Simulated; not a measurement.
## The (001) face of LiPb (slab Li2Pb3): surface electronic structure

Aim: the bands that angle-resolved photoemission would see on the (001) face of LiPb (slab Li2Pb3), and the vacuum level.

Method: DFT, PBEsol, plane-wave PAW, default files, scalar-relativistic, in the first sound run; inputs show where later runs differ.

Report form: the programs' logs are mostly left out.

### 1. Set-up

The cell holds 5 atoms: 3 Pb and 2 Li. Its edges and angles: a = 3.542 Å, b = 3.542 Å, c = 21.084 Å, α = 90.0°, β = 90.0°, γ = 90.0°. It derives from LiPb. How the cell was made: not stoichiometric; both faces alike. Regions: L1, 1 atom (1 Pb); L2, 1 atom (1 Li); L3, 1 atom (1 Pb); rest, 2 atoms (1 Li and 1 Pb). Vacuum lies along c.

Coordinates:

```cif
data_structure
_symmetry_space_group_name_H-M 'P 1'
_symmetry_Int_Tables_number 1
_cell_length_a 3.5418
_cell_length_b 3.5418
_cell_length_c 21.0837
_cell_angle_alpha 90.000
_cell_angle_beta 90.000
_cell_angle_gamma 90.000
_cell_volume 264.49
loop_
_atom_site_label
_atom_site_type_symbol
_atom_site_fract_x
_atom_site_fract_y
_atom_site_fract_z
_atom_site_occupancy
Pb1 Pb 0.00000 0.00000 0.66799 1
Li2 Li 0.50000 0.50000 0.58399 1
Pb3 Pb 0.00000 0.00000 0.50000 1
Li4 Li 0.50000 0.50000 0.41601 1
Pb5 Pb 0.00000 0.00000 0.33201 1
```

### 2. Relaxation

Levels and vacuum steps follow bond lengths, so the atoms are relaxed first. 1 atoms are held to stand for the bulk.

File input.yaml:

```yaml
crystal:
  lattice:
    - [3.5418427564, 0.0, 0.0]
    - [0.0, 3.5418427564, 0.0]
    - [0.0, 0.0, 21.0836855128]
  atoms:
    - { symbol: Pb, position: [1.0, 1.0, 0.667989736] }
    - { symbol: Li, position: [0.5, 0.5, 0.583994868] }
    - { symbol: Pb, position: [1.0, 1.0, 0.5] }
    - { symbol: Li, position: [0.5, 0.5, 0.416005132] }
    - { symbol: Pb, position: [1.0, 1.0, 0.332010264] }
kpoints:
  mp_grid: { grid: [8, 8, 1] }
scf:
  occupations: { method: fermi_dirac, width: 0.05 }
  n_extra_bands: 8
hamiltonian:
  xc: pbesol
  pseudopotentials: { kind: paw }
output:
  forces: true
  write_potential: true
  volumetric_format: []
relax:
  f_tol: 0.03
  max_steps: 45
  constraints: [{ sites: [2] }]
```

Command:

```console
dft run input.yaml --threads 2 --pin off --max-ram 4096MiB --backend cpu --events-out ev --progress --plain --runs-dir out
```

Elapsed: 4 s, on 2 threads of AMD EPYC 9R45, shared host; peak memory 0.6 GiB; 7.6 s of CPU time.

Step by step:

```
step  energy less that of the first step (eV)  largest force component (eV/Å)
   1                                   0.0000                          0.1493
   2                                  -0.0552                          0.0083
   3                                  -0.0552                          0.0083
```

Forces are held to the 16 operations that the run works with; a distortion that breaks them can't arise in this run.

The atoms that moved most (Å):

```
atom     dx     dy      dz  length
 Pb1  0.000  0.000  -0.195   0.195
 Pb5  0.000  0.000   0.195   0.195
 Li2  0.000  0.000  -0.180   0.180
 Li4  0.000  0.000   0.180   0.180
```

The relaxed structure:

```xyz
5
Lattice="3.5418 0.0000 0.0000 0.0000 3.5418 0.0000 0.0000 0.0000 21.0837" Properties=species:S:1:pos:R:3
Pb    3.5418    3.5418   13.8887
Li    1.7709    1.7709   12.1329
Pb    3.5418    3.5418   10.5418
Li    1.7709    1.7709    8.9507
Pb    3.5418    3.5418    7.1950
```

Numbers from this step:

```yaml
free_energy: -35671.0789 eV
energy_at_zero_smearing: -35671.0667 eV
smearing_term_ts: 0.02455 eV
fermi_energy: 1.633 eV
symmetry_operations: 16
work_function_upper_face: 4.098 eV
work_function_lower_face: 4.098 eV
```

The relaxation ends 11 meV an atom lower, with a largest force component of 0.0083 eV/Å on the free atoms.

### 3. Bands by layer

This is the main run. States are solved along the surface zone's path and weighed by where they lie along the normal, since photoemission sees the top layers.

File input.yaml:

```yaml
crystal:
  lattice:
    - [3.5418427564, 0.0, 0.0]
    - [0.0, 3.5418427564, 0.0]
    - [0.0, 0.0, 21.0836855128]
  atoms:
    - { symbol: Pb, position: [1.0, 1.0, 0.6587419715] }
    - { symbol: Li, position: [0.5, 0.5, 0.5754656831] }
    - { symbol: Pb, position: [1.0, 1.0, 0.5] }
    - { symbol: Li, position: [0.5, 0.5, 0.4245343169] }
    - { symbol: Pb, position: [1.0, 1.0, 0.3412580285] }
kpoints:
  mp_grid: { grid: [10, 10, 1] }
scf:
  occupations: { method: fermi_dirac, width: 0.05 }
  n_extra_bands: 8
hamiltonian:
  xc: pbesol
  pseudopotentials: { kind: paw }
output:
  forces: true
  write_potential: true
  volumetric_format: []
  efg: { contact_densities: true }
  dos:
    projected: true
    de: 0.05
    e_range: [-30, 12]
    method: { smearing: { sigma: 0.15, scheme: gaussian } }
  eigenstates:
    kpoints:
      - [0.5, 0.5, 0.0]
      - [0.475, 0.475, 0.0]
      - [0.45, 0.45, 0.0]
      - [0.425, 0.425, 0.0]
      - [0.4, 0.4, 0.0]
      - [0.375, 0.375, 0.0]
      # [... 40 more points ...]
      - [0.5, 0.42857143, 0.0]
      - [0.5, 0.46428571, 0.0]
    e_range: [-8.0, 4.0]
    unfold:
      supercell_matrix: [[1, 0, 0], [0, 1, 0], [0, 0, 1]]
      layers:
        axis: 3
        edges: [0.14229, 0.437004, 0.458003, 0.541997, 0.562996, 0.85771]
```

Run time: 6 s. Hardware: 2 threads; peak memory 0.64 GiB; 11 s of CPU time.

Numbers from this step:

```yaml
free_energy: -35671.1134 eV
energy_at_zero_smearing: -35671.1045 eV
smearing_term_ts: 0.01793 eV
fermi_energy: 1.670 eV
zero_of_energy: Fermi level
share_of_occupied_states_in_no_projected_shell: 0.0057 of the occupied states in the window
dos_at_the_fermi_level: 2.272 states/eV/cell
work_function_upper_face: 4.019 eV
work_function_lower_face: 4.019 eV
```

A(k,E), total over k along the path and E. Zero: Fermi level.

Ten even steps from '0' (0.0 eV⁻¹) to '9' (4.4 eV⁻¹), each cell a mean:
```
552000045616866213000002120365
001300128773033720000000335100
000130355364445100000000251000
000017672400001320003344312000
100144926100001131331000002301
356659392000000224100000021563
987671423310001353000000013358
127845300023432113100000046541
871156000000000012400013433558
001541410000000003585422434410
566200033000000035444444430045
410000001443334410203432003334
000000000000000000030001341000
000000000000000000003442000000
000000000000000000000000000000
000000000000000000000000000000
000000000000000000000000000000
430000000000000000000000000034
013100000000000000000000002410
441310000000000000000000142244
213332000000000000002343213212
232132300000000000242100331332
```
Columns: k along the path (Å⁻¹) from 0 to 3.03; rows upwards: E (eV) from -7.7 to 2.55.

A(k,E), top over k along the path and E. Zero: Fermi level.

Ten even steps from '_' (0.00 eV⁻¹) to '@' (1.90 eV⁻¹), each cell a mean:
```
..--::________====**..--==--++....::__________....::__--==..
____..--____..::%%**==..__..::**::______________::--++..____
______..--__::==**::==--------..________________::**..______
________..**++##..::__________--..______----====--..::______
..____..--==@@::::____________..--__--==..__________::::__..
::==++++==@@--**::____________..::==..____________....++++::
##**++**%%..::..----..______..--++--________________::--==##
..::%%%%--::..______::======::..__==..____________--======..
@@##::__--==______________________..==______..::--::--==**@@
______::....--..__________________..==**==--::::----==--____
::----..______::::______________::--::============--____::::
::________________----::--::----..__..__======::____......::
______________________________________..________....________
________________________________________........____________
____________________________________________________________
____________________________________________________________
____________________________________________________________
--::____________________________________________________::--
__..::______________________________________________..--..__
====::::..______________________________________..--..::++==
..__----::..____________________________..::--::....----__..
..::..::--..::______________________..--..______====....::..
```
Columns: k along the path (Å⁻¹) from 0 to 3.03; rows upwards: E (eV) from -7.7 to 2.55.

A(k,E), middle over k along the path and E. Zero: Fermi level.

Values in eV⁻¹, 12 rows by 16 columns, each cell a mean:
```
0.65 0.09 0.01 0.14 0.45 0.50 0.96 0.65 0.26 0.09 0.01 0.00 0.18 0.16 0.10 0.69
0.02 0.02 0.11 0.32 0.26 0.71 0.19 0.36 0.17 0.01 0.01 0.02 0.12 0.19 0.11 0.02
0.14 0.12 0.41 0.25 0.77 0.03 0.01 0.08 0.19 0.10 0.07 0.06 0.02 0.27 0.20 0.15
0.61 0.58 0.19 0.79 0.21 0.06 0.03 0.05 0.34 0.13 0.01 0.00 0.01 0.18 0.26 0.56
0.05 0.10 0.89 0.27 0.01 0.01 0.03 0.02 0.11 0.19 0.08 0.07 0.14 0.29 0.52 0.05
0.65 0.90 0.25 0.13 0.11 0.01 0.01 0.01 0.07 0.53 0.32 0.32 0.24 0.11 0.20 0.57
0.37 0.04 0.01 0.01 0.05 0.15 0.14 0.15 0.11 0.13 0.33 0.05 0.10 0.48 0.49 0.45
0.01 0.01 0.00 0.00 0.00 0.00 0.00 0.00 0.00 0.01 0.29 0.60 0.48 0.08 0.01 0.01
0.01 0.01 0.00 0.00 0.00 0.00 0.00 0.00 0.00 0.00 0.01 0.01 0.01 0.01 0.01 0.01
0.35 0.08 0.00 0.00 0.00 0.00 0.00 0.00 0.00 0.00 0.00 0.01 0.01 0.01 0.09 0.35
0.04 0.24 0.17 0.00 0.00 0.00 0.00 0.00 0.00 0.00 0.01 0.01 0.05 0.30 0.25 0.04
0.47 0.20 0.16 0.21 0.00 0.00 0.00 0.00 0.00 0.07 0.31 0.31 0.26 0.04 0.24 0.47
```
Columns: k along the path (Å⁻¹) from 0 to 3.03; rows upwards: E (eV) from -7.7 to 2.55.

Peaks of A(k,E) at the labelled points: for each region the eleven nearest the zero at most, each over 6 % of that point's highest, and the highest may be left out; weight and spread sum the levels within three half widths or 0.3 eV, so near peaks share levels. Peaks of the spectral function, the first 40 of 51 rows:

```
point  weight on  E (eV)  A (1/eV)  weight near the peak  rms spread of levels (eV)
    M      total   -7.26     6.221                     1                          0
    M      total   -6.52     6.398                     1                          0
    M      total   -5.72      6.25                     1                          0
    M      total   -2.58     12.65                     2                          0
    M      total   -1.32     12.75                     2                          0
    M      total   -0.38     12.72                     2                          0
    M      total    0.22     6.439                     1                          0
    M      total     2.4     6.631                     2                      0.131
    M        top   -7.26     1.466                 0.234                          0
    M        top   -6.52     3.133                 0.492                          0
    M        top   -5.72     1.935                 0.309                          0
    M        top   -2.58     2.625                 0.414                          0
    M        top   -1.32      6.13                 0.964                          0
    M        top   -0.38     4.514                 0.709                          0
    M        top    0.22     2.199                 0.341                          0
    M        top     2.4     0.459                 0.522                      0.079
    M     middle   -7.26     2.577                 0.416                          0
    M     middle   -5.72     1.971                 0.317                          0
    M     middle   -2.58     5.557                  0.88                          0
    M     middle   -0.38     3.237                 0.511                          0
    M     middle    0.22     0.833                 0.127                          0
    M     middle     2.4     4.657                 0.785                      0.067
    Γ      total   -2.98     6.327                     1                          0
    Γ      total   -0.88     6.344                     1                          0
    Γ      total    1.46     6.398                     1                          0
    Γ      total    2.42     12.62                     2                          0
    Γ        top   -2.98     2.151                  0.34                          0
    Γ        top   -0.88     2.981                  0.47                          0
    Γ        top    1.46     2.171                  0.34                          0
    Γ        top    2.42     2.661                 0.421                          0
    Γ     middle   -2.98      0.86                 0.136                          0
    Γ     middle   -0.88     0.334                 0.052                          0
    Γ     middle    1.46     1.091                 0.169                          0
    Γ     middle    2.42     5.345                  0.85                          0
    X      total   -7.22     6.352                     1                          0
    X      total   -3.74     6.313                     1                          0
    X      total   -2.76     6.479                     1                          0
    X      total   -2.36     6.389                     1                          0
    X      total   -1.74     6.401                     1                          0
    X      total     0.8     6.355                     1                          0
```

The DOS has structure finer than the step of the table below, so its rows give means over 1 eV, whole bins alone (the curve runs from -18.8 to 3.73 eV). Peaks (eV: height): total -16.7: 81.9; Pb 6p -1.9: 3.24, -1.4: 2.56, -0.9: 2.89, 1.5: 2.91; Pb 6s -8.7: 2.08, -8.3: 2.06, -8.0: 2.02, -7.5: 1.74; Li 2s -10.0: 0.279, -9.5: 0.309, 2.7: 0.218, 3.5: 0.612.

* holds the states left over by the projection beside any projected weight of its own. Table of DOS by E, zero at the Fermi level; means over each step; values in states/eV/cell:

```
E (eV)    total    Pb 6p    Pb 6s    Li 2s   Li 2p*    Pb 5d
   -18        0        0        0        0        0        0
   -17     24.2   0.0237  0.00910   0.0135        0     24.1
   -16     5.83  0.00664  0.00221  0.00141        0     5.82
   -15        0        0        0        0        0        0
   -14        0        0        0        0        0        0
   -13        0        0        0        0        0        0
   -12        0        0        0        0        0        0
   -11  0.00780   1.9e-4  0.00417  0.00343   7.5e-6        0
   -10    0.659   0.0433    0.401    0.212  0.00123   7.9e-4
    -9     1.80    0.201     1.41    0.180  0.00609  0.00533
    -8     2.01    0.271     1.70   0.0303  0.00643  0.00567
    -7     1.25    0.126     1.11  0.00164  0.00298  0.00253
    -6    0.273   0.0177    0.255   1.3e-5   2.9e-4   1.1e-4
    -5   9.5e-4   1.5e-5   9.3e-4        0        0        0
    -4    0.132    0.106   1.8e-4   0.0236  0.00192   2.2e-4
    -3     1.24     1.05   0.0488    0.112   0.0239  0.00266
    -2     2.78     2.45    0.141    0.114   0.0708  0.00606
    -1     2.52     2.20    0.161   0.0627   0.0879  0.00567
     0     2.28     1.97    0.179   0.0466   0.0830  0.00535
     1     2.28     1.96    0.166   0.0375    0.104  0.00528
     2     2.06     1.76    0.104   0.0411    0.152  0.00371
     3     2.39     1.72   0.0715    0.219    0.373  0.00369
```

Simulated valence spectra by photon energy, shown to 13 eV, since a deeper line would dwarf them at some energies; the 100 % can be that line's tail at the edge; this run's widths, added to any smearing of the DOS itself: Gaussian 0.3 eV, Lorentzian 0.2 eV plus 0.03 an eV of depth. The intensity by binding energy, zero at the Fermi level; values in % of the maximum within 13 eV:

```
binding energy (eV)  21.2 eV  40.8 eV  1486.7 eV  5414.7 eV
                 -1     2.73     5.42       6.01       4.39
                  0     48.9     24.0       41.0       40.6
                  1     88.4     40.1       71.2       71.7
                  2     96.5     41.3       79.3       80.6
                  3     37.4     19.0       36.7       35.9
                  4     5.84     10.3       12.9       9.95
                  5     2.21     10.8       12.5       8.83
                  6     5.99     13.7       27.4       24.4
                  7     18.7     20.4       66.0       65.3
                  8     30.5     28.1       98.4       98.6
                  9     24.8     31.1       85.6       83.0
                 10     9.54     33.6       48.8       39.1
                 11     1.76     43.4       41.4       24.8
                 12        -     63.5       56.8       31.9
```

Maxima picked by a test of local sharpness, so broad peaks and shoulders can be missing; peaks within 0.45 eV of a curve's cut are left out. Valence peaks, by row:

```
photon energy (eV)  binding energy (eV)  height (% of the maximum within 13 eV)  main shell  its share (%)
              21.2                 8.15                                   30.99       Pb 6s          66.45
              21.2                 1.85                                     100       Pb 6p          96.16
              21.2                 0.75                                   98.08       Pb 6p          96.57
              40.8                16.65                                    9264       Pb 5d            100
              40.8                 1.85                                   42.62       Pb 6p             78
              40.8                  0.8                                   43.84       Pb 6p          81.09
              1487                16.65                                    8015       Pb 5d          99.98
              1487                  8.2                                     100       Pb 6s          74.64
              1487                 1.85                                   81.87       Pb 6p          81.03
              1487                  0.8                                   78.02       Pb 6p          79.82
              5415                16.65                                    4362       Pb 5d          99.97
              5415                 8.15                                     100       Pb 6s          82.82
              5415                 1.85                                    83.3       Pb 6p          84.55
              5415                  0.8                                   78.79       Pb 6p          82.68
```

From the Fermi level. The planar mean, electrostatic potential by z:

```
z (Å)  planar mean, electrostatic potential (eV)
    0                                       4.02
    1                                       4.02
    2                                       4.02
    3                                       4.02
    4                                       4.00
    5                                       3.84
    6                                       1.96
    7                                      -8.71
    8                                      -3.60
    9                                      -2.11
   10                                      -7.15
   11                                      -7.91
   12                                      -2.08
   13                                      -2.52
   14                                      -8.90
   15                                       1.40
   16                                       3.80
   17                                       4.00
   18                                       4.02
   19                                       4.02
   20                                       4.02
```

The spectra weight each projected shell by its atomic cross section (Dirac–Hartree–Slater) and angular factor, for unpolarised light with the analyser at 54.7° from the beam. Broadening, on top of any smearing of the DOS itself: a Gaussian of 0.3 eV and a Lorentzian of 0.2 eV plus 0.03 times the binding energy (full widths), Fermi edge at 20 K. Each atom is damped by exp[−depth/(λ cos θ)], θ = 75° from the normal, λ from the universal curve. Curves are cut 10 eV under the photon energy, above any shell that the free atom's threshold puts out of reach, or at the lower edge of the window: 11.2 eV at 21.2 eV, 18.8 eV at 40.8 eV, 18.8 eV at 1486.7 eV and 18.8 eV at 5414.7 eV. A star in tables and legends marks shells that hold the states left over by the projection (0.6 % of the filled ones), a stand-in for orbitals that the files don't project on. Dipole terms alone, which is rough above 3 keV; no background, satellites or final-state effects.

How the area divides among the shells (%):

```
shell  21.2 eV  40.8 eV  1486.7 eV  5414.7 eV
Pb 6s     17.9      0.1        2.3        4.5
Pb 6p     79.1      0.9        1.9        3.5
Pb 5d      0.0     99.0       95.9       92.1
Li 2s      2.8      0.0        0.0        0.0
```

Cross sections used, in Mb an electron:

```
shell  21.2 eV  40.8 eV  1486.7 eV  5414.7 eV
Pb 6s     0.31    0.029     4.9e-4     5.5e-5
Pb 6p     0.99     0.16     2.8e-4     3.0e-5
Pb 5d        -      4.5     0.0037     2.0e-4
Li 2s     0.47     0.14     1.1e-5     1.7e-7
```

(Continued in part 2 of 2.)

[Logs are printed without paths, hosts, clocks, repeated set-up lines and the standing remarks that a program may print on its own settings, such as how far it seeks lower states.]

[Hosts, paths, dates, database ids (printed as entryN), source tags and the programs' standing remarks are cut or masked in the printed files.]

[Maps of the electrostatic potential energy from the program leave out the sawtooth potential of an applied field or a dipole correction, so their vacuum need not be flat; work functions include it.]
